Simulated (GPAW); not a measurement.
An input for GPAW 26.7.0 (LiH (Fm-3m)):

```python
import json
import numpy as np
from gpaw.mpi import world
from gpaw.response.g0w0 import G0W0

gw = G0W0('full.gpw',
    filename='gw',
    kpts=[0, 12],
    bands=(0, 3),
    ecut=150,
    nbands=70,
    integrate_gamma='WS',
    ppa=True)
gw.calculate()
res = {mode: {k: v for k, v in r.items() if k != 'sigma_eskwn'}
       for mode, r in gw.all_results.items()}

if world.rank == 0:
    with open('result.json', 'w') as f:
        json.dump(res, f, default=lambda x: x.tolist())
```

The database entry behind the starting cell differs from later determinations by our own check (the deuteride, about 0.2 % short), so it need not match the best structure at ambient conditions.

```sh
mpirun -n 4 gpaw python run.py
```

The stored states that it reads are on a 6×6×6 mesh. It takes space group Fm-3m (No. 225, cubic). Conventional cell: a = 4.074 Å, b = 4.074 Å, c = 4.074 Å, α = 90.00°, β = 90.00°, γ = 90.00°. Nearest to Li lie 6 H at 2.04 Å. Nearest to H lie 6 Li at 2.04 Å. Farther neighbours are not listed.

**Question.** How long will it take on 4 MPI ranks of Arm Neoverse V2, shared host, and how much memory?

It took 22 s; on shared hardware allow 11 s to 43 s. Peak host memory was 0.68 GiB.

The screening grows as filled bands × empty bands × pairs of k points, times the square of the screening basis for the matrix.

[Paths, hosts, dates, memory and timing lines, banners, echoed tables and standing remarks are left out of the program output.]

[Logs are printed without paths, hosts, clocks, repeated set-up lines and the standing remarks that a program may print on its own settings, such as how far it seeks lower states.]

[Runs of the session that timed out or met a known fault of the program may be left out.]

[Hosts, paths, dates, database ids (printed as entryN), source tags and the programs' standing remarks are cut or masked in the printed files.]
